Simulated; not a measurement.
# From HSE06 to G0W0: P (layers cut from the bulk crystal)

How far does one-shot GW move the HSE06 gap of P (layers cut from the bulk crystal)?

Method: HSE06, then G0W0 on it, plane waves, PAW, in the unnamed code.

### Step 1. The starting structure

The cell holds 4 atoms: 4 P. Cell: a = 4.439 Å, b = 3.297 Å, c = 27.400 Å, α = 90.0°, β = 90.0°, γ = 90.0°. It derives from P. Vacuum lies along c.

The structure was relaxed with PBE-D3(BJ). The runs that relaxed it are not among those shown. The default PAW set here is soft_2. Its files were made with PBE. The Coulomb interaction is cut off across the vacuum.

### Step 2. The starting point: HSE06

HSE06 mixes in a quarter of exact exchange at short range.

This step: DFT, HSE06, plane waves, PAW.

Input file input.yaml:

```yaml
crystal:
  lattice:
    - [4.4390622987, 0.0, 0.0]
    - [0.0, 3.2970572555, 0.0]
    - [0.0, 0.0, 27.4]
  atoms:
    - { symbol: P, position: [0.4175124655, 0.3983795, 0.4612794121] }
    - { symbol: P, position: [0.0824875345, 0.8983795, 0.4612794121] }
    - { symbol: P, position: [0.9175124655, 0.8983795, 0.5387205879] }
    - { symbol: P, position: [0.5824875345, 0.3983795, 0.5387205879] }
  periodic: [true, true, false]
kpoints:
  mp_grid: { grid: [4, 6, 1] }
  band_path:
    path:
      - [0.0, 0.0, 0.0]
      - [0.5, 0.0, 0.0]
      - [0.5, 0.5, 0.0]
      - [0.0, 0.5, 0.0]
      - [0.0, 0.05, 0.0]
    npoints: 1
hamiltonian:
  xc: hse06
scf:
  occupations: { method: fixed }
  n_extra_bands: 5
  convergence: { dr2_threshold: 1.0e-10 }
output:
  eigenvalues: true
```

Started as:

```bash
> dft run input.yaml --threads 2 --pin off --max-ram 92160MiB --backend cuda --events-out ev --progress --plain --runs-dir out --devices 1 --max-vram 13GiB  # rebuilt from the run's record
```

Numbers of over 12 decimals in the logs are rounded to 6 here.

The program printed:

```text
scf.n_extra_bands = 5 over 10 filled bands (N_el = 20.0): the run solves 15 bands
GPUs: using 1 of 1 available (devices: 1).
Engine: dft, x86_64-unknown-linux-gnu
Pseudopotentials: kind: paw
Pseudopotential: P, paw, valence charge 5, recommended cutoff 420 eV (normal), P.paw
Functional definition: HSE06
  parameter a = 0.25
  parameter omega = 0.11/bohr
  exchange = pbe_x - a*pbe_x_sr(omega) + a*exact_x_sr(omega)
  correlation = pbe_c
davidson cushion auto → on  (no smearing: the cushion is to keep the highest requested band from converging to the state above it; pin scf.eigensolver.cushion to override)
device memory: the entry about to start is reckoned to put 1.3 GiB on a device that reports 67.4 GiB free (of which the cap on the GPU budget leaves the run 13.0 GiB)
GPU FFT provider: cuFFT
GPU libraries: cuBLAS 13.8.2, cuFFT 12.4.0, cuSOLVER 12.3.4
Crystal: 4 atoms, lattice volume = 401.022 Å³
Basis set: ecut = 420 eV, 7891 PW (Γ)
Bands: 15, of which v1, the nominal top of the filled ones, is band 10 counted from 1 (9 counted from 0)
Symmetry: 8 space group operations
Space group: Pmna (ITA 53), of the structure as read, at distance tolerance 7.4e-5 Å
k-points: 12 of 24
Non-local potential: P, projectors of the file, l = 0: 2, l = 1: 2, l = 2: 2
PAW form: soft (Blöchl's): semilocal exchange-correlation on the pseudo side does not see the compensation charge
PAW frozen core: P, regenerated for the run's functional, and the local potential with it (the file was generated under x = pbe(κ = 0.804, μ = 0.219515), c = pbe(β = 0.066725))
PAW one-centre angular grid: P, 110 points (default); XC on 64 Gauss nodes
Initial density: superposition of atomic densities (neutral atoms: chi_scale 0, normalization atom), corrected by the library's trained network
Initial wavefunctions: pseudopotential atomic-orbital guess
GPU buffer pool allocated for 138240 grid points (all kernels)
GPU transforms: local potential and band sums: pruned to the plane-wave sphere, on 30×24×192
Functional: x = pbe(κ = 0.804, μ = 0.219515), c = pbe(β = 0.066725), warm-up for x = pbe(κ = 0.804, μ = 0.219515) + 0.25 (exact − pbe) at short range (hse, ω = 0.207870 Å⁻¹), c = pbe(β = 0.066725); HSE06 as pw.x's `hse` composes it (authors' and Libxc's form: `xc: wpbeh`)
SCF iter   1: F=—  HF=-3022.607095 eV  |F-HF|=—  |Δ(HF+E_count)|=         —  Δρ=1.20e-3  dr2=7.63e-3  ethr=1.77e-3  ⟨swp⟩=9.8  Hψ=1095  notcnv=0
preconditioner: auto → none  [insulator: Δε(μ)=0.729 eV  Ē_g=9.224 eV  n_scr=28 (ndim 8)  ℏωp=8.3 eV  f_vac=0.756]
SCF iter   2: F=—  HF=-3022.607594 eV  |F-HF|=—  |Δ(HF+E_count)|=   4.99e-4  Δρ=5.09e-4  dr2=1.37e-3  ethr=3.81e-5  ⟨swp⟩=5.2  Hψ=672  notcnv=0  defer=1
SCF iter   3: F=—  HF=-3022.607465 eV  |F-HF|=—  |Δ(HF+E_count)|=   1.29e-4  Δρ=2.68e-4  dr2=1.94e-4  ethr=6.83e-6  ⟨swp⟩=3.7  Hψ=534  notcnv=0  defer=1
SCF iter   4: F=-3022.607555 eV  HF=-3022.607526 eV  |F-HF|=2.93e-5  |Δ(HF+E_count)|=   6.07e-5  Δρ=1.16e-4  dr2=2.99e-5  ethr=9.69e-7  ⟨swp⟩=3.8  Hψ=505  notcnv=0  defer=3
SCF 1 stopped early in 4 iterations: F = -3022.607555 eV  dr2 = 2.99e-5
  greatest PAW one-centre occupation: 0.809 electrons in one spin orbital (limit 2), on the P atom at site 3 (counted from 0), in its partial waves of l = 0
device memory: the entry about to start is reckoned to put 2.0 GiB (of the 2.1 GiB reckoned in all, the device holds 0.1 GiB already) on a device that reports 56.5 GiB free (of which the cap on the GPU budget leaves the run 12.9 GiB)
GPU FFT provider: cuFFT
GPU libraries: cuBLAS 13.8.2, cuFFT 12.4.0, cuSOLVER 12.3.4
Initial density: handed on by an earlier stage of this run
Initial wavefunctions: those handed on with the density
GPU buffer pool allocated for 138240 grid points (all kernels)
GPU transforms: local potential and band sums: pruned to the plane-wave sphere, on 30×24×192
Functional: x = pbe(κ = 0.804, μ = 0.219515) + 0.25 (exact − pbe) at short range (hse, ω = 0.207870 Å⁻¹), c = pbe(β = 0.066725); HSE06 as pw.x's `hse` composes it (authors' and Libxc's form: `xc: wpbeh`)
Exchange kernel: α = 0.2500, screened, ω = 0.2079 Å⁻¹, Wigner–Seitz truncation, v(0) = 1044.5991 eV·Å³, q-mesh 4×6×1, nearest image of the exchange supercell L = 17.76 Å, pair-density grid 30×24×192, without the augmentation charges, whose exchange is taken in its separable form by FFT convolution over the k-point mesh (the finest that the files' search goes to), smooth part of the exact exchange by density-matrix convolution in up to 7.80 GiB of GPU memory as planned if the GPU has room (build and FFT work areas not counted)
Frozen-core exchange: fock
SCF iter   1: F=—  HF=-3024.398177 eV  |F-HF|=—  |Δ(HF+E_count)|=         —  Δρ=1.80e-3  dr2=1.28e-2  ethr=1.49e-6  ⟨swp⟩=11.1  Hψ=1156  notcnv=1
preconditioner: auto → none  [insulator: Δε(μ)=1.352 eV  Ē_g=10.627 eV  n_scr=28 (ndim 8)  ℏωp=8.3 eV  f_vac=0.753]
SCF iter   2: F=—  HF=-3024.393668 eV  |F-HF|=—  |Δ(HF+E_count)|=   4.51e-3  Δρ=7.24e-4  dr2=2.46e-3  ethr=1.49e-6  ⟨swp⟩=5.1  Hψ=739  notcnv=0  defer=2
SCF iter   3: F=—  HF=-3024.401673 eV  |F-HF|=—  |Δ(HF+E_count)|=   8.01e-3  Δρ=5.23e-4  dr2=9.99e-4  ethr=1.49e-6  ⟨swp⟩=5.2  Hψ=722  notcnv=0  defer=4
iter 4 solved again at ethr=1.18e-7 eV; its pass at ethr=1.49e-6 eV (dr2=2.36e-5 eV) is discarded
SCF iter   4: F=—  HF=-3024.401348 eV  |F-HF|=—  |Δ(HF+E_count)|=   3.25e-4  Δρ=9.39e-5  dr2=5.48e-5  ethr=1.18e-7  ⟨swp⟩=3.0  Hψ=981  notcnv=0  defer=1
SCF iter   5: F=—  HF=-3024.401587 eV  |F-HF|=—  |Δ(HF+E_count)|=   2.39e-4  Δρ=7.82e-5  dr2=4.10e-5  ethr=1.18e-7  ⟨swp⟩=5.1  Hψ=657  notcnv=0  defer=4
SCF iter   6: F=-3024.401574 eV  HF=-3024.401575 eV  |F-HF|=1.39e-6  |Δ(HF+E_count)|=   1.25e-5  Δρ=1.28e-5  dr2=2.93e-6  ethr=1.18e-7  ⟨swp⟩=3.5  Hψ=543  notcnv=0  defer=2
SCF 2 stopped early in 6 iterations: F = -3024.401574 eV  dr2 = 2.93e-6
  greatest PAW one-centre occupation: 0.805 electrons in one spin orbital (limit 2), on the P atom at site 2 (counted from 0), in its partial waves of l = 0
hybrid outer 1: dexx = +1.007e-2 eV, tail = 8.36e-6 eV
GPU FFT provider: cuFFT
GPU libraries: cuBLAS 13.8.2, cuFFT 12.4.0, cuSOLVER 12.3.4
GPU buffer pool allocated for 138240 grid points (all kernels)
GPU transforms: local potential and band sums: pruned to the plane-wave sphere, on 30×24×192
Exchange kernel: α = 0.2500, screened, ω = 0.2079 Å⁻¹, Wigner–Seitz truncation, v(0) = 1044.5991 eV·Å³, q-mesh 4×6×1, nearest image of the exchange supercell L = 17.76 Å, pair-density grid 30×24×192, without the augmentation charges, whose exchange is taken in its separable form by FFT convolution over the k-point mesh (the finest that the files' search goes to), smooth part of the exact exchange by density-matrix convolution in up to 7.80 GiB of GPU memory as planned if the GPU has room (build and FFT work areas not counted)
Frozen-core exchange: fock
SCF iter   1: F=—  HF=-3024.401616 eV  |F-HF|=—  |Δ(HF+E_count)|=         —  Δρ=8.64e-6  dr2=3.55e-7  ethr=2.09e-7  ⟨swp⟩=4.1  Hψ=464  notcnv=0
preconditioner: auto → none  [insulator: Δε(μ)=1.409 eV  Ē_g=10.651 eV  n_scr=28 (ndim 8)  ℏωp=8.3 eV  f_vac=0.753]
SCF iter   2: F=—  HF=-3024.401616 eV  |F-HF|=—  |Δ(HF+E_count)|=   4.52e-8  Δρ=3.25e-6  dr2=9.84e-8  ethr=1.36e-9  ⟨swp⟩=5.2  Hψ=683  notcnv=0  defer=2
SCF iter   3: F=—  HF=-3024.401616 eV  |F-HF|=—  |Δ(HF+E_count)|=   4.47e-7  Δρ=2.56e-6  dr2=5.23e-8  ethr=1.71e-10  ⟨swp⟩=5.5  Hψ=692  notcnv=0  defer=8
iter 4 solved again at ethr=2.81e-12 eV; its pass at ethr=1.71e-10 eV (dr2=5.62e-10 eV) is discarded
SCF iter   4: F=—  HF=-3024.401616 eV  |F-HF|=—  |Δ(HF+E_count)|=   1.58e-8  Δρ=4.06e-7  dr2=1.92e-9  ethr=2.81e-12  ⟨swp⟩=4.7  Hψ=1095  notcnv=0  defer=2
SCF iter   5: F=—  HF=-3024.401616 eV  |F-HF|=—  |Δ(HF+E_count)|=   1.24e-8  Δρ=4.09e-7  dr2=5.55e-10  ethr=2.81e-12  ⟨swp⟩=6.2  Hψ=739  notcnv=0  defer=13
SCF iter   6: F=—  HF=-3024.401616 eV  |F-HF|=—  |Δ(HF+E_count)|=  1.86e-10  Δρ=9.10e-8  dr2=1.17e-10  ethr=2.60e-12  ⟨swp⟩=3.7  Hψ=482  notcnv=0  defer=4
SCF iter   7: F=-3024.401616 eV  HF=-3024.401616 eV  |F-HF|=1.05e-11  |Δ(HF+E_count)|=  6.01e-10  Δρ=9.14e-8  dr2=4.20e-11  ethr=1.00e-12  ⟨swp⟩=7.7  Hψ=665  notcnv=0
SCF 3 converged in 7 iterations: F = -3024.401616 eV  dr2 = 4.20e-11
  greatest PAW one-centre occupation: 0.805 electrons in one spin orbital (limit 2), on the P atom at site 3 (counted from 0), in its partial waves of l = 0
hybrid outer 2: dexx = +5.925e-7 eV, tail = 1.36e-9 eV, Δε = 1.73e-3 eV (about 2.15e-5 eV left of the loop's levels)
device memory: the entry about to start is reckoned to put 0.8 GiB on a device that reports 55.9 GiB free (of which the cap on the GPU budget leaves the run 13.0 GiB)
NSCF: frozen V_eff on 5 k-points
hybrid SCF converged: 2 outer / 13 inner (+4 warm-up), last move |dexx| = 5.93e-7 eV, tail = 1.36e-9 eV
Stability not checked: this state was not tested for a lower state beside it, because the functional holds exact exchange (a hybrid, or Hartree-Fock), whose exchange loop this test does not read (fock_operator; see scf.lower_state_search)
Free energy (F): -3024.401616 eV
Frozen-core exchange: fock
Harris-Foulkes:  -3024.401616 eV  (|F-HF|=1.05e-11)
Internal energy: -3024.401616 eV  (E = F + TS)
E sigma→0 (E₀):  -3024.401616 eV
Fermi energy:    -5.350161 eV
--- Per-component energies (eV) ---
  E_band       = -243.727616
  E_kinetic    = 279.043976
  E_local      = -13762.136960  (includes V_loc(G=0)·N_el)
  E_nonlocal   = 133.983797
  E_hartree    = 6698.208521
  E_xc         = -199.564714
  E_vxc        = -196.096227  (∫ρ·V_xc dr)
  E_exx        = -32.062579  (= α·E_x^exact, valence–valence)
  E_paw        = -2291.887244  (= ΣΔE_a)
  E_vpaw       = -30.814098  (= ΣTr[D̂ρ^β])
  E_aug_tail   = 0.000013  (compensation charges beyond the density's cutoff)
  E_ewald      = 6150.316180
  E_core_change = -0.302608  (= ΣΔE_core)
  E_smearing   = -0.000000  (= −TS)
  E_closure    = -0.000000  (closes the sum)
  Σ components = -3024.401616   (vs F -3024.401616, Δ=-4.55e-13)
--- Band table (eV; the first three rows and the last of 12) ---
  k-point 0: bands = [... 6 lower, -9.1390, -7.3960, -7.2748, -5.3502, -3.9406, -3.0653, -1.7493, -0.9400, ... 1 higher]
  k-point 1: bands = [... 6 lower, -10.2247, -8.4508, -7.2553, -5.5153, -3.5929, -2.5293, -0.6085, -0.1696, ... 1 higher]
  k-point 2: bands = [... 6 lower, -9.3171, -8.4296, -7.4097, -6.4132, -3.7138, -2.6436, -2.3937, -1.8704, ... 1 higher]
  k-point 11: bands = [... 6 lower, -10.7095, -10.7095, -6.8031, -6.8031, -2.1566, -2.1566, -0.1178, -0.1178, ... 1 higher]
  the weakly bound empty levels are not read free of the cell's end (exact_exchange)
```

Run time: 17 s. Hardware: 1 × NVIDIA H100 80GB HBM3 (shared by 6 runs) with 2 threads of AMD EPYC 7R13 (Zen 3), shared host; peak memory 1.8 GiB.

This step gave:

| Item | Value |
| --- | --- |
| gap | 1.410 eV |
| valence top at | Γ |
| conduction bottom at | Γ |
| least direct gap | 1.410 eV |
| cell height | 27.4 Å |
| thickness between outer atoms | 2.122 Å |
| ionisation potential (top face) | 5.350 eV |
| electron affinity (top face) | 3.941 eV |
| exact-exchange fraction | 0.25 |

Over mesh and listed points the gap is 1.410 eV, direct, at k = Γ.

(Part 1 of 2 ends here.)

[Paths, hosts, dates, memory and timing lines, banners, echoed tables and standing remarks are left out of the program output.]

[Logs are printed without paths, hosts, clocks, repeated set-up lines and the standing remarks that a program may print on its own settings, such as how far it seeks lower states.]

[Runs of the session that timed out or met a known fault of the program may be left out.]

[Cells called generated may have been cut or substituted from an entry of the Crystallography Open Database or the Materials Project.]

[Hosts, paths, dates, database ids (printed as entryN), source tags and the programs' standing remarks are cut or masked in the printed files.]
